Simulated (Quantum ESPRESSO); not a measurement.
# Collinear magnetic orders of KFeF3 with Quantum ESPRESSO, part 3 of 3

Aim: find out which collinear order of KFeF3 costs least.

Quantum ESPRESSO 7.5; PBE with U = 4.5 eV on Fe d (ortho-atomic projectors); plane waves with GBRV 1.5 PBE potentials, no spin-orbit coupling.

So far, absolute magnetization (μB): step 2 (run 1 (ferro +)) 4.03.

## (5) Run 4, typed as antiferro q=(0,0,1/2) +−

This order needs a doubled cell of 10 atoms.

Contents of pw.in:

```
&CONTROL
  calculation = 'scf'
  prefix = 'pwscf'
  outdir = './tmp'
  pseudo_dir = './pseudo'
  disk_io = 'nowf'
/
&SYSTEM
  ibrav = 0
  celldm(1) = 8
  nat = 10
  ntyp = 4
  ecutwfc = 40
  ecutrho = 280
  nbnd = 60
  occupations = 'smearing'
  smearing = 'fd'
  degauss = 0.00367493
  nspin = 2
  starting_magnetization(1) = 0
  starting_magnetization(2) = 0.25
  starting_magnetization(3) = -0.25
  starting_magnetization(4) = 0
/
&ELECTRONS
  conv_thr = 2d-08
  electron_maxstep = 150
  mixing_beta = 0.3
/
ATOMIC_SPECIES
K      39.0983 k_pbe_v1.4.uspp.F.UPF
Fe1    55.8450 fe_pbe_v1.5.uspp.F.UPF
Fe2    55.8450 fe_pbe_v1.5.uspp.F.UPF
F      18.9984 f_pbe_v1.4.uspp.F.UPF
CELL_PARAMETERS alat
   0.9731617110292    0.0000000000000    0.0000000000000
   0.0000000000000    0.9731617110292    0.0000000000000
   0.0000000000000    0.0000000000000    1.9463234220583
ATOMIC_POSITIONS crystal
K       0.5000000000    0.5000000000    0.2500000000
K       0.5000000000    0.5000000000    0.7500000000
Fe1     0.0000000000    0.0000000000    0.0000000000
Fe2     0.0000000000    0.0000000000    0.5000000000
F       0.5000000000    0.0000000000    0.0000000000
F       0.5000000000    0.0000000000    0.5000000000
F       0.0000000000    0.5000000000    0.0000000000
F       0.0000000000    0.5000000000    0.5000000000
F       0.0000000000    0.0000000000    0.2500000000
F       0.0000000000    0.0000000000    0.7500000000
K_POINTS automatic
6 6 3 0 0 0
HUBBARD {ortho-atomic}
U Fe1-3d 4.5000
U Fe2-3d 4.5000
```

Run with:

```console
OMP_NUM_THREADS=1 mpirun -n 4 pw.x -nk 4 -in pw.in > pw.out
```

What it wrote:

```text
     [... lines left out ...]
Program PWSCF v.7.5 starts
     [... lines left out ...]
     number of atoms/cell      =           10
     [... lines left out ...]
     number of electrons       =        92.00
     number of Kohn-Sham states=           60
     kinetic-energy cutoff     =      40.0000  Ry
     charge density cutoff     =     280.0000  Ry
     scf convergence threshold =      2.0E-08
     [... lines left out ...]
     16 Sym. Ops., with inversion, found
     [... lines left out ...]
     number of k points=    20  Fermi-Dirac smearing, width (Ry)=  0.0037
     [... lines left out ...]
     iteration # 17     ecut=    40.00 Ry     beta= 0.30
     [... lines left out ...]
     Magnetic moment per site  (integrated on atomic sphere of radius R)
     atom   1 (R=0.284)  charge=  7.6841  magn= -0.0000
     atom   2 (R=0.284)  charge=  7.6841  magn= -0.0000
     atom   3 (R=0.201)  charge= 13.3329  magn=  3.4888
     atom   4 (R=0.201)  charge= 13.3329  magn= -3.4888
     atom   5 (R=0.201)  charge=  6.6296  magn=  0.0691
     atom   6 (R=0.201)  charge=  6.6296  magn= -0.0691
     atom   7 (R=0.201)  charge=  6.6296  magn=  0.0691
     atom   8 (R=0.201)  charge=  6.6296  magn= -0.0691
     atom   9 (R=0.201)  charge=  6.6327  magn= -0.0000
     atom  10 (R=0.201)  charge=  6.6327  magn= -0.0000
     [... lines left out ...]
     Tr[ns(  3)] (up, down, total) =   4.96822  1.17699  6.14521
     [... lines left out ...]
     Tr[ns(  4)] (up, down, total) =   1.17699  4.96822  6.14521
     [... lines left out ...]
     the Fermi energy is     8.7382 ev
!    total energy              =    -906.82968925 Ry
     estimated scf accuracy    <       0.00000001 Ry
     smearing contrib. (-TS)   =      -0.00658185 Ry
     [... lines left out ...]
     total magnetization       =    -0.00 Bohr mag/cell
     absolute magnetization    =     7.94 Bohr mag/cell
     convergence has been achieved in  17 iterations
```

Elapsed: 42 s, on 4 MPI ranks of AMD EPYC 9R45, shared host; peak memory 0.71 GiB; 2.8 min of CPU time.

Numbers from this step:

* smearing term TS: 0.08955 eV
* magnetization: 0 μB
* absolute magnetization: 7.944 μB
* final state: antiferromagnetic
* largest moment: 3.489 μB

## (6) Start 5: no spin polarisation

Contents of pw.in:

```
&CONTROL
  calculation = 'scf'
  prefix = 'pwscf'
  outdir = './tmp'
  pseudo_dir = './pseudo'
  disk_io = 'nowf'
/
&SYSTEM
  ibrav = 0
  celldm(1) = 8
  nat = 5
  ntyp = 3
  ecutwfc = 40
  ecutrho = 280
  nbnd = 32
  occupations = 'smearing'
  smearing = 'fd'
  degauss = 0.00367493
/
&ELECTRONS
  conv_thr = 1d-08
  electron_maxstep = 150
  mixing_beta = 0.3
/
ATOMIC_SPECIES
K      39.0983 k_pbe_v1.4.uspp.F.UPF
Fe     55.8450 fe_pbe_v1.5.uspp.F.UPF
F      18.9984 f_pbe_v1.4.uspp.F.UPF
CELL_PARAMETERS alat
   0.9731617110292    0.0000000000000    0.0000000000000
   0.0000000000000    0.9731617110292    0.0000000000000
   0.0000000000000    0.0000000000000    0.9731617110292
ATOMIC_POSITIONS crystal
K       0.5000000000    0.5000000000    0.5000000000
Fe      0.0000000000    0.0000000000    0.0000000000
F       0.5000000000    0.0000000000    0.0000000000
F       0.0000000000    0.5000000000    0.0000000000
F       0.0000000000    0.0000000000    0.5000000000
K_POINTS automatic
6 6 6 0 0 0
HUBBARD {ortho-atomic}
U Fe-3d 4.5000
```

What it wrote:

```text
     [... lines left out ...]
Program PWSCF v.7.5 starts
     [... lines left out ...]
     number of atoms/cell      =            5
     [... lines left out ...]
     number of electrons       =        46.00
     number of Kohn-Sham states=           32
     kinetic-energy cutoff     =      40.0000  Ry
     charge density cutoff     =     280.0000  Ry
     scf convergence threshold =      1.0E-08
     [... lines left out ...]
     48 Sym. Ops., with inversion, found
     [... lines left out ...]
     number of k points=    20  Fermi-Dirac smearing, width (Ry)=  0.0037
     [... lines left out ...]
     iteration # 12     ecut=    40.00 Ry     beta= 0.30
     [... lines left out ...]
     Tr[ns(  2)] =   6.28432
     [... lines left out ...]
     the Fermi energy is     7.2881 ev
!    total energy              =    -453.35443048 Ry
     estimated scf accuracy    <          3.2E-09 Ry
     smearing contrib. (-TS)   =      -0.00000000 Ry
     [... lines left out ...]
     convergence has been achieved in  12 iterations
```

Elapsed: 4.4 s, on 4 MPI ranks; peak memory 0.42 GiB.

Read from the output:

```yaml
smearing_term_ts: 6.10e-11 eV
final_state: non-magnetic (no spin polarisation)
```

## (7) The states side by side

An order is kept where moments of 0.15 μB or more survive with the typed signs; meshes match where a doubled cell samples the same k points as the first cell.

Orders:

```
                       start        final state  typed order kept  energy over the lowest (meV a seeded atom)  largest site moment (μB)  net moment (μB a cell of the first run)  mesh matched  CPU time (s)
                     ferro +      ferromagnetic               yes                                       311.2                     3.498                                        4           yes         29.22
antiferro q=(1/2,1/2,1/2) +-  antiferromagnetic               yes                                       414.7                     3.467                                        0           yes         126.5
  antiferro q=(0,1/2,1/2) +-  antiferromagnetic               yes                                           0                     3.473                                        0           yes         203.8
    antiferro q=(0,0,1/2) +-  antiferromagnetic               yes                                       336.2                     3.489                                        0           yes         166.1
        no spin polarisation       non-magnetic                 -                                        1158                         0                                        0           yes         16.75
```

## (8) Fillings of the first corrected shells

```
                       start  type  spin             occupation numbers
                     ferro +    Fe    up  0.993 0.993 0.993 0.995 0.995
                     ferro +    Fe  down  0.065 0.065 0.348 0.348 0.348
antiferro q=(1/2,1/2,1/2) +-   Fe1    up  0.993 0.993 0.993 0.994 0.994
antiferro q=(1/2,1/2,1/2) +-   Fe1  down  0.072 0.072 0.345 0.345 0.345
antiferro q=(1/2,1/2,1/2) +-   Fe2    up  0.072 0.072 0.345 0.345 0.345
antiferro q=(1/2,1/2,1/2) +-   Fe2  down  0.993 0.993 0.993 0.994 0.994
  antiferro q=(0,1/2,1/2) +-   Fe1    up  0.992 0.992 0.994 0.994 0.994
  antiferro q=(0,1/2,1/2) +-   Fe1  down  0.022 0.064 0.075 0.510 0.510
  antiferro q=(0,1/2,1/2) +-   Fe2    up  0.022 0.064 0.075 0.510 0.510
  antiferro q=(0,1/2,1/2) +-   Fe2  down  0.992 0.992 0.994 0.994 0.994
    antiferro q=(0,0,1/2) +-   Fe1    up  0.993 0.993 0.993 0.994 0.995
    antiferro q=(0,0,1/2) +-   Fe1  down  0.065 0.070 0.347 0.347 0.348
    antiferro q=(0,0,1/2) +-   Fe2    up  0.065 0.070 0.347 0.347 0.349
    antiferro q=(0,0,1/2) +-   Fe2  down  0.993 0.993 0.993 0.994 0.995
```

## (9) Results

```yaml
moments_largest_by_run: 3.50, 3.47, 3.47, 3.49, 0 μB
spread_of_the_energies_of_the_runs_with_moments: 415 meV a seeded atom
```

What this shows: Under a U these runs seem to end in unlike orbital states: the fillings of their corrected shells differ, or their energies lie too far apart for exchange alone. The differences are then no exchange energies, and the ranking says little of the magnetic order. Seeding all runs from one set of occupation matrices is the usual remedy. The smearing term is large for its width, so states at the Fermi level are partly filled: at this level the cell is a metal or has a gap of a few widths at most. Degenerate orbitals of a corrected shell are partly filled. Whether a state of lower symmetry lies under this one was not tested; under a U it often does.

[Logs and program files are shortened in this print: banners, set-up blocks, solver, clock and traceback lines can be left out without a mark of their own.]

[Logs are printed without paths, hosts, clocks, repeated set-up lines and the standing remarks that a program may print on its own settings, such as how far it seeks lower states.]

[Hosts, paths, dates, database ids (printed as entryN), source tags and the programs' standing remarks are cut or masked in the printed files.]

[Where a cell is said to come from a database of computed structures, the database is the Materials Project.]
